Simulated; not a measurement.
# Charge state +1 of Na_i (void) in SrO (Fm-3m)

Aim: the structure, spin and electronic states of Na_i (void) in SrO (Fm-3m) with charge +1. The model is a cell of 54 host atoms with 1 Na put in.

Main program and level: unnamed code; plane-wave PAW DFT, r2SCAN; relaxation and single points of a defect supercell at fixed charge in a uniform background.

## 1. Set-up

The cell holds 55 atoms: 27 Sr, 27 O and 1 Na. Cell: a = 10.947 Å, b = 10.947 Å, c = 10.947 Å, α = 60.0°, β = 60.0°, γ = 60.0°. It derives from SrO (space group Fm-3m). Nearest the centre at fractional (0.250, 0.250, 0.917): Na55 at 0.00 Å, O26 at 2.23 Å, Sr1 at 2.23 Å, Sr11 at 2.23 Å, O20 at 2.23 Å, Sr23 at 2.23 Å, O8 at 2.23 Å, O30 at 2.23 Å. The cell carries charge +1.

Screening for the image-charge correction: ε∞ = 3.86, ε0 = 21.43, computed on the host (DFPT, PBEsol, on the r2SCAN cell), and a cell off the functional's own equilibrium shifts the ionic part.

The cell's shortest repeat is 10.9 Å.

## 2. Relaxation, r2SCAN

Random displacements of about 0.05 Å break the site symmetry at the start, so that the relaxation can reach a distorted minimum if there is one. Forces are taken at one point at (¼, ¼, ¼). The cell holds 1 electron fewer than the neutral one, with a uniform background that keeps it neutral on the whole.

The input, qp1.relax/input.yaml:

```yaml
crystal:
  lattice:
    - [0.0, 7.74040792, 7.74040792]
    - [7.74040792, 0.0, 7.74040792]
    - [7.74040792, 7.74040792, 0.0]
  atoms:
    - { symbol: Sr, position: [0.16666667, 0.16666667, 0.16666667] }
    - { symbol: O, position: [0.0, 0.0, 0.0] }
    - { symbol: Sr, position: [0.16666667, 0.16666667, 0.5] }
    - { symbol: O, position: [0.0, 0.0, 0.33333333] }
    - { symbol: Sr, position: [0.16666667, 0.16666667, 0.83333333] }
    - { symbol: O, position: [0.0, 0.0, 0.66666667] }
    - { symbol: Sr, position: [0.16666667, 0.5, 0.16666667] }
    - { symbol: O, position: [0.0, 0.33333333, 0.0] }
    - { symbol: Sr, position: [0.16666667, 0.5, 0.5] }
    - { symbol: O, position: [0.0, 0.33333333, 0.33333333] }
    - { symbol: Sr, position: [0.16666667, 0.5, 0.83333333] }
    - { symbol: O, position: [0.0, 0.33333333, 0.66666667] }
    - { symbol: Sr, position: [0.16666667, 0.83333333, 0.16666667] }
    - { symbol: O, position: [0.0, 0.66666667, 0.0] }
    - { symbol: Sr, position: [0.16666667, 0.83333333, 0.5] }
    - { symbol: O, position: [0.0, 0.66666667, 0.33333333] }
    - { symbol: Sr, position: [0.16666667, 0.83333333, 0.83333333] }
    - { symbol: O, position: [0.0, 0.66666667, 0.66666667] }
    - { symbol: Sr, position: [0.5, 0.16666667, 0.16666667] }
    - { symbol: O, position: [0.33333333, 0.0, 0.0] }
    - { symbol: Sr, position: [0.5, 0.16666667, 0.5] }
    - { symbol: O, position: [0.33333333, 0.0, 0.33333333] }
    - { symbol: Sr, position: [0.5, 0.16666667, 0.83333333] }
    - { symbol: O, position: [0.33333333, 0.0, 0.66666667] }
    - { symbol: Sr, position: [0.5, 0.5, 0.16666667] }
    - { symbol: O, position: [0.33333333, 0.33333333, 0.0] }
    - { symbol: Sr, position: [0.5, 0.5, 0.5] }
    - { symbol: O, position: [0.33333333, 0.33333333, 0.33333333] }
    - { symbol: Sr, position: [0.5, 0.5, 0.83333333] }
    - { symbol: O, position: [0.33333333, 0.33333333, 0.66666667] }
    - { symbol: Sr, position: [0.5, 0.83333333, 0.16666667] }
    - { symbol: O, position: [0.33333333, 0.66666667, 0.0] }
    - { symbol: Sr, position: [0.5, 0.83333333, 0.5] }
    - { symbol: O, position: [0.33333333, 0.66666667, 0.33333333] }
    - { symbol: Sr, position: [0.5, 0.83333333, 0.83333333] }
    - { symbol: O, position: [0.33333333, 0.66666667, 0.66666667] }
    - { symbol: Sr, position: [0.83333333, 0.16666667, 0.16666667] }
    - { symbol: O, position: [0.66666667, 0.0, 0.0] }
    - { symbol: Sr, position: [0.83333333, 0.16666667, 0.5] }
    - { symbol: O, position: [0.66666667, 0.0, 0.33333333] }
    - { symbol: Sr, position: [0.83333333, 0.16666667, 0.83333333] }
    - { symbol: O, position: [0.66666667, 0.0, 0.66666667] }
    - { symbol: Sr, position: [0.83333333, 0.5, 0.16666667] }
    - { symbol: O, position: [0.66666667, 0.33333333, 0.0] }
    - { symbol: Sr, position: [0.83333333, 0.5, 0.5] }
    - { symbol: O, position: [0.66666667, 0.33333333, 0.33333333] }
    - { symbol: Sr, position: [0.83333333, 0.5, 0.83333333] }
    - { symbol: O, position: [0.66666667, 0.33333333, 0.66666667] }
    - { symbol: Sr, position: [0.83333333, 0.83333333, 0.16666667] }
    - { symbol: O, position: [0.66666667, 0.66666667, 0.0] }
    - { symbol: Sr, position: [0.83333333, 0.83333333, 0.5] }
    - { symbol: O, position: [0.66666667, 0.66666667, 0.33333333] }
    - { symbol: Sr, position: [0.83333333, 0.83333333, 0.83333333] }
    - { symbol: O, position: [0.66666667, 0.66666667, 0.66666667] }
    - { symbol: Na, position: [0.25, 0.25, 0.916667] }
  host:
    repeats: [3, 3, 3]
    atoms:
      - { symbol: Sr, position: [0.5, 0.5, 0.5] }
      - { symbol: O, position: [0.0, 0.0, 0.0] }
total_charge: 1
basis:
  ecutwfc: 500
  xc_grid: 2
hamiltonian:
  xc: r2scan
  pseudopotentials: { kind: paw, paw: { folder: soft_1 } }
kpoints:
  mp_grid: { grid: [1, 1, 1], shift: [0.25, 0.25, 0.25] }
scf:
  occupations: { method: fixed }
  max_iter: 60
output:
  forces: true
  charged_corrections:
    epsilon: 3.86
    static_epsilon: 21.43
    defect_position: [0.25, 0.25, 0.916667]
relax:
  f_tol: 0.02
  max_steps: 80
  random_displacement: { amplitude: 0.05, seed: 305 }
checkpoint:
  write: "../qp1.relax.run"
  compress: false
  write_wavefunctions: true
  write_every: 100000
```

Command:

```sh
> dft run input.yaml --threads 4 --pin off --max-ram 7536MiB --backend cpu --events-out ev --progress --plain --runs-dir out
```

Numbers of over 12 decimals in the logs are rounded to 6 here.

Log:

```text
[... repeated set-up lines and file paths are left out, and long positions are rounded to six places ...]
Engine: dft, aarch64-unknown-linux-gnu
Pseudopotentials: kind: paw
Pseudopotential: Sr, paw, valence charge 10, recommended cutoff 500 eV (meta_gga), soft_1/Sr.paw
Pseudopotential: O, paw, valence charge 6, recommended cutoff 500 eV (meta_gga), soft_1/O.paw
Pseudopotential: Na, paw, valence charge 9, recommended cutoff 500 eV (meta_gga), soft_1/Na.paw
Functional definition: r2SCAN
  parameter k0 = 0.174
  parameter k1 = 0.065
  parameter a1 = 4.9479
  exchange = r2scan_x(k0 = k0, k1 = k1, a1 = a1)
  correlation = r2scan_c
Crystal: 55 atoms, lattice volume = 927.516 Å³
Basis set: ecut = 500 eV, 23505 PW (Γ), exchange–correlation on 160×160×160 points (8 copies of the dense FFT grid, shifted against one another)
Bands: 275, of which v1, the nominal top of the filled ones, is band 220 counted from 1 (219 counted from 0)
Symmetry: 1 space group operations
k-points: 1
Non-local potential: Sr, projectors of the file, l = 0: 3, l = 1: 2, l = 2: 2
Non-local potential: O, projectors of the file, l = 0: 2, l = 1: 2, l = 2: 1
Non-local potential: Na, projectors of the file, l = 0: 3, l = 1: 2, l = 2: 1
PAW form: soft (Blöchl's): semilocal exchange-correlation on the pseudo side does not see the compensation charge
PAW frozen core: Sr, regenerated for the run's functional (the file was generated under x = pbe(κ = 0.804, μ = 0.219515), c = pbe(β = 0.066725))
PAW frozen core: O, regenerated for the run's functional (the file was generated under x = pbe(κ = 0.804, μ = 0.219515), c = pbe(β = 0.066725))
PAW frozen core: Na, regenerated for the run's functional (the file was generated under x = pbe(κ = 0.804, μ = 0.219515), c = pbe(β = 0.066725))
PAW one-centre angular grid: Sr, 302 points (default); XC on 160 Gauss nodes
PAW one-centre angular grid: O, 302 points (default); XC on 160 Gauss nodes
PAW one-centre angular grid: Na, 302 points (default); XC on 317 of its mesh's 2451 points in the sphere
Initial density: superposition of atomic densities (chi_scale 0.1, normalization cell, long waves kept (reshape's long-wave potential 0.17 eV rms))
Initial wavefunctions: pseudopotential atomic-orbital guess
Functional: x = r2scan, c = r2scan; τ floored in thin density (d = 2e-4 eV/Å³)
SCF iter   1: F=—  HF=-112924.921607 eV  |F-HF|=—  |Δ(HF+E_count)|=         —  Δρ=7.45e-2  dr2=4.37e1  dr2_τ=1.98e0  ethr=3.10e-3  ⟨swp⟩=11.0  Hψ=1801  notcnv=0  defer=53
preconditioner: auto → Resta (q_TF=auto, 2.409 Å⁻¹)  ε∞=3.2  [insulator: Δε(μ)=2.696 eV  Ē_g=16.047 eV  n_scr=228 (ndim 8)  ℏωp=23.7 eV  f_vac=0.000  ε∞_Penn≈3.2]
SCF iter   2: F=—  HF=-112923.280775 eV  |F-HF|=—  |Δ(HF+E_count)|=    1.64e0  Δρ=3.06e-2  dr2=1.12e1  dr2_τ=1.37e0  ethr=3.10e-3  ⟨swp⟩=6.0  Hψ=562  notcnv=0  defer=52
SCF iter   3: F=—  HF=-112922.921816 eV  |F-HF|=—  |Δ(HF+E_count)|=   3.59e-1  Δρ=1.60e-2  dr2=2.64e0  dr2_τ=1.51e-1  ethr=2.53e-3  ⟨swp⟩=2.0  Hψ=358  notcnv=0  defer=52
SCF iter   4: F=—  HF=-112923.659859 eV  |F-HF|=—  |Δ(HF+E_count)|=   7.38e-1  Δρ=4.78e-3  dr2=2.23e-1  dr2_τ=1.46e-2  ethr=6.01e-4  ⟨swp⟩=6.0  Hψ=451  notcnv=0  defer=52
SCF iter   5: F=—  HF=-112923.699745 eV  |F-HF|=—  |Δ(HF+E_count)|=   3.99e-2  Δρ=2.40e-3  dr2=4.43e-2  dr2_τ=4.88e-3  ethr=5.07e-5  ⟨swp⟩=5.0  Hψ=425  notcnv=0  defer=53
SCF iter   6: F=—  HF=-112923.692656 eV  |F-HF|=—  |Δ(HF+E_count)|=   7.09e-3  Δρ=4.40e-4  dr2=1.07e-3  dr2_τ=1.56e-4  ethr=1.01e-5  ⟨swp⟩=2.0  Hψ=485  notcnv=0  defer=53
SCF iter   7: F=—  HF=-112923.695345 eV  |F-HF|=—  |Δ(HF+E_count)|=   2.69e-3  Δρ=1.16e-4  dr2=7.85e-5  dr2_τ=1.23e-5  ethr=2.43e-7  ⟨swp⟩=3.0  Hψ=448  notcnv=0  defer=53
SCF iter   8: F=—  HF=-112923.695378 eV  |F-HF|=—  |Δ(HF+E_count)|=   3.30e-5  Δρ=5.94e-5  dr2=2.62e-5  dr2_τ=3.26e-6  ethr=2.27e-9  ⟨swp⟩=5.0  Hψ=1020  notcnv=0
SCF iter   9: F=-112923.695374 eV  HF=-112923.695374 eV  |F-HF|=2.78e-7  |Δ(HF+E_count)|=   3.66e-6  Δρ=1.12e-5  dr2=6.62e-7  dr2_τ=1.30e-7  ethr=2.27e-9  ⟨swp⟩=5.0  Hψ=845  notcnv=0
SCF 1 converged in 9 iterations: F = -112923.695374 eV  dr2 = 6.62e-7
  greatest PAW one-centre occupation: 1.002 electrons in one spin orbital (limit 2), on the Na atom at site 54 (counted from 0), in its partial waves of l = 0
relax step   1: F+E_penalty+E_count = -112923.69537418 eV  Δ(F+E_penalty+E_count) = +0.000e0 eV  max|allowed force component| = 3.524e0 eV/Å  Δτ_max = 0.0000 Å  (9 SCF iters, dr2 threshold 1.00e-5 eV, accepted)
[... the SCF cycles and remarks between the steps are left out from here to the last step ...]
relax step   2: F+E_penalty+E_count = -112926.34326288 eV  Δ(F+E_penalty+E_count) = -2.648e0 eV  max|allowed force component| = 9.397e-1 eV/Å  Δτ_max = 0.1950 Å  (6 SCF iters, dr2 threshold 1.00e-4 eV, accepted)
relax step   3: F+E_penalty+E_count = -112926.72695886 eV  Δ(F+E_penalty+E_count) = -3.837e-1 eV  max|allowed force component| = 3.014e-1 eV/Å  Δτ_max = 0.1256 Å  (6 SCF iters, dr2 threshold 5.52e-5 eV, accepted)
relax step   4: F+E_penalty+E_count = -112926.87635003 eV  Δ(F+E_penalty+E_count) = -1.494e-1 eV  max|allowed force component| = 2.251e-2 eV/Å  Δτ_max = 0.0624 Å  (6 SCF iters, dr2 threshold 6.46e-6 eV, accepted)
SCF iter   1: F=—  HF=-112926.874436 eV  |F-HF|=—  |Δ(HF+E_count)|=         —  Δρ=2.84e-4  dr2=4.94e-4  dr2_τ=8.50e-3  ethr=1.69e-6  ⟨swp⟩=6.0  Hψ=629  notcnv=0  defer=53
SCF iter   2: F=—  HF=-112926.875316 eV  |F-HF|=—  |Δ(HF+E_count)|=   8.80e-4  Δρ=1.30e-4  dr2=1.34e-4  dr2_τ=1.10e-5  ethr=1.12e-7  ⟨swp⟩=2.0  Hψ=516  notcnv=0  defer=53
SCF iter   3: F=—  HF=-112926.875316 eV  |F-HF|=—  |Δ(HF+E_count)|=   3.86e-8  Δρ=6.33e-5  dr2=2.83e-5  dr2_τ=4.84e-6  ethr=3.05e-8  ⟨swp⟩=2.0  Hψ=398  notcnv=0  defer=52
SCF iter   4: F=—  HF=-112926.877070 eV  |F-HF|=—  |Δ(HF+E_count)|=   1.75e-3  Δρ=1.87e-5  dr2=2.26e-6  dr2_τ=4.63e-7  ethr=6.43e-9  ⟨swp⟩=2.0  Hψ=414  notcnv=0  defer=48
SCF iter   5: F=—  HF=-112926.877071 eV  |F-HF|=—  |Δ(HF+E_count)|=   1.09e-6  Δρ=7.24e-6  dr2=3.21e-7  dr2_τ=3.79e-8  ethr=5.13e-10  ⟨swp⟩=2.0  Hψ=398  notcnv=0  defer=48
SCF iter   6: F=-112926.877071 eV  HF=-112926.877071 eV  |F-HF|=4.73e-9  |Δ(HF+E_count)|=   2.24e-7  Δρ=1.31e-6  dr2=1.05e-8  dr2_τ=1.21e-9  ethr=2.27e-11  ⟨swp⟩=4.0  Hψ=938  notcnv=0
SCF 5 converged in 6 iterations: F = -112926.877071 eV  dr2 = 1.05e-8
relax step   5: F+E_penalty+E_count = -112926.87707145 eV  Δ(F+E_penalty+E_count) = -7.214e-4 eV  max|allowed force component| = 9.217e-3 eV/Å  Δτ_max = 0.0048 Å  (6 SCF iters, accepted)
NSCF: frozen V_eff on 1 k-points
the band table was solved once a step of the walk had ended and its energy, with any forces and stress, was formed, with the checks that follow a solve (1431 applications of the Hamiltonian). They found nothing against the state; [...]
iter 1 solved again at ethr=2.41e-12 eV; its pass at ethr=3.10e-3 eV (dr2=1.06e-8 eV) is discarded
SCF iter   1: F=—  HF=-112926.877071 eV  |F-HF|=—  |Δ(HF+E_count)|=         —  Δρ=1.31e-6  dr2=1.05e-8  dr2_τ=1.20e-9  ethr=2.41e-12  ⟨swp⟩=2.0  Hψ=899  notcnv=0
SCF iter   2: F=-112926.877071 eV  HF=-112926.877071 eV  |F-HF|=2.65e-9  |Δ(HF+E_count)|=   4.26e-9  Δρ=7.26e-7  dr2=3.37e-9  dr2_τ=4.05e-10  ethr=2.38e-12  ⟨swp⟩=3.0  Hψ=580  notcnv=0
SCF 6 converged in 2 iterations: F = -112926.877071 eV  dr2 = 3.37e-9
NSCF: frozen V_eff on 1 k-points
the band table was solved once a step of the walk had ended and its energy, with any forces and stress, was formed, with the checks that follow a solve (972 applications of the Hamiltonian). They found nothing against the state; [...]
SCF converged after 2 iterations
Free energy (F): -112926.877071 eV
Harris-Foulkes:  -112926.877071 eV  (|F-HF|=2.65e-9)
Internal energy: -112926.877071 eV  (E = F + TS)
E sigma→0 (E₀):  -112926.877071 eV
Fermi energy:    7.572915 eV
--- Per-component energies (eV) ---
  E_band       = -2048.066528
  E_kinetic    = 11064.014464
  E_local      = -25376.967279  (includes V_loc(G=0)·N_el)
  E_nonlocal   = 7953.717562
  E_hartree    = 6931.512256
  E_xc         = -6459.112528
  E_vxc        = -7493.001213  (∫ρ·V_xc dr)
  E_paw        = -77958.064060  (= ΣΔE_a)
  E_vpaw       = -2489.478998  (= ΣTr[D̂ρ^β])
  E_aug_tail   = 0.007446  (compensation charges beyond the density's cutoff)
  E_vtau       = 430.615994  (kinetic-family band-sum trace: ∫τ·v_τ [+ j·A + Jᵃ·Aᵃ] dr)
  E_ewald      = -29077.153278
  E_core_change = -4.831655  (= ΣΔE_core)
  E_smearing   = -0.000000  (= −TS)
  E_closure    = -0.000000  (closes the sum)
  E_deformation_potential = 18.828512  (in the stress; not in F)
  Σ components = -112926.877071   (vs F -112926.877071, Δ=0.00e0)
--- Forces (eV/Å), atoms counted from 1 ---
  atom   1  Sr    -0.00072710    -0.00064917    -0.00011831
  atom   2  O     -0.00123511    -0.00073879    -0.00242410
  [... 2 atoms left out ...]
  atom   5  Sr     0.00175987     0.00104101     0.00171411
  [... 2 atoms left out ...]
  atom   8  O     -0.00089281     0.00150650     0.00197727
  [... 1 atom left out ...]
  atom  10  O      0.00059082     0.00129932    -0.00157689
  atom  11  Sr     0.00135302    -0.00189536     0.00075960
  [... 8 atoms left out ...]
  atom  20  O      0.00002686     0.00089483     0.00012127
  [... 2 atoms left out ...]
  atom  23  Sr    -0.00124070    -0.00024392     0.00026186
  [... 2 atoms left out ...]
  atom  26  O      0.00411679     0.00297689     0.00440446
  [... 3 atoms left out ...]
  atom  30  O      0.00101059     0.00139162    -0.00028310
  [... 24 atoms left out ...]
  atom  55  Na    -0.00671675    -0.00648975    -0.00948950
  max |Σ_I F_I| component: 1.51e-2 eV/Å
--- Charged-cell corrections in eV (Makov–Payne, q = +1.000 e, ε = 21.430) ---
  F (periodic)     = -112926.877071  (uncorrected; the corrections below are reported, never added to it)
  E_corr1          = +0.099502  (monopole, q²α_M/2εL)
  F Makov-Payne    = -112926.777569  (F + E_corr1; no measured alignment; for a localised charge, not one spread in a band: unchecked)
  no potential alignment in this run, which stands beside a crystal: run the host's input off dft write-host-input, and read the two finished runs by dft place-levels (neither reads a slab, a wire or a sheet, whose cell leaves a vacuum)
--- Band table (eV) ---
  k-point 0: bands = ["-45.4463", "-25.8847", "-25.8738", "-25.8696", [... 267 left out ...] "15.7241", "15.7242", "15.7676", "16.0303"]
--- Relaxed structure (5 steps of the walk, 5 accepted, 0 SCFs on fresh bases) ---
  F+E_penalty+E_count = -112926.87707145 eV   max|allowed force component| = 9.217e-3 eV/Å
  atoms:
    - { symbol: Sr, position: [0.155833, 0.156280, 0.197735] }
    - { symbol: O, position: [-0.001405, -0.000940, -0.000790] }
    [... 2 atoms left out ...]
    - { symbol: Sr, position: [0.155756, 0.156186, 0.823104] }
    [... 2 atoms left out ...]
    - { symbol: O, position: [0.003576, 0.331839, -0.001225] }
    [... 1 atom left out ...]
    - { symbol: O, position: [-0.001405, 0.332293, 0.336134] }
    - { symbol: Sr, position: [0.155863, 0.530757, 0.823199] }
    [... 8 atoms left out ...]
    - { symbol: O, position: [0.331317, 0.004170, -0.001273] }
    [... 2 atoms left out ...]
    - { symbol: Sr, position: [0.530262, 0.156325, 0.823228] }
    [... 2 atoms left out ...]
    - { symbol: O, position: [0.331257, 0.331683, -0.001374] }
    [... 3 atoms left out ...]
    - { symbol: O, position: [0.331351, 0.331836, 0.671039] }
    [... 24 atoms left out ...]
    - { symbol: Na, position: [0.249258, 0.249840, 0.916760] }
```

The job ended after 93 s (4 threads of Arm Neoverse V2, shared host; peak memory 2.4 GiB).

Step by step:

```
step  energy less that of the first step (eV)  largest force component (eV/Å)
   1                                   0.0000                          3.5242
   2                                  -2.6479                          0.9397
   3                                  -3.0316                          0.3014
   4                                  -3.1810                          0.0225
   5                                  -3.1817                          0.0092
```

The atoms that moved most (Å, from the sites as typed, ahead of the random displacement, the mean shift of all atoms taken out):

```
atom      dx      dy      dz  length
 Sr5  -0.161  -0.160  -0.161   0.278
 Sr1   0.160   0.160  -0.159   0.276
Sr11   0.159  -0.159   0.160   0.276
Sr23  -0.159   0.159   0.159   0.276
 O26  -0.024  -0.024  -0.024   0.041
 O20   0.022  -0.022   0.022   0.038
 O30   0.022   0.022  -0.022   0.038
  O8  -0.021   0.021   0.021   0.037
```

The largest force component ends at 0.0092 eV/Å, within the tolerance of 0.02 eV/Å. The energy fell by 3.18 eV, counted from the randomly displaced start.

Neighbours of Na55 at the end:

```csv
atom,distance (Å)
O20,2.196
O8,2.196
O26,2.196
O30,2.196
Sr5,2.510
Sr11,2.511
Sr1,2.511
Sr23,2.512
```

(Part 1 of 2 ends here.)

[Logs are printed without paths, hosts, clocks, repeated set-up lines and the standing remarks that a program may print on its own settings, such as how far it seeks lower states.]

[Hosts, paths, dates, database ids (printed as entryN), source tags and the programs' standing remarks are cut or masked in the printed files.]

[A defect's name tells the site on which it was built; relaxed atoms can leave that site.]

[For some hosts the program warned that the k-mesh of the response run may be too coarse for force constants and the static dielectric constant; such warnings are not shown here.]
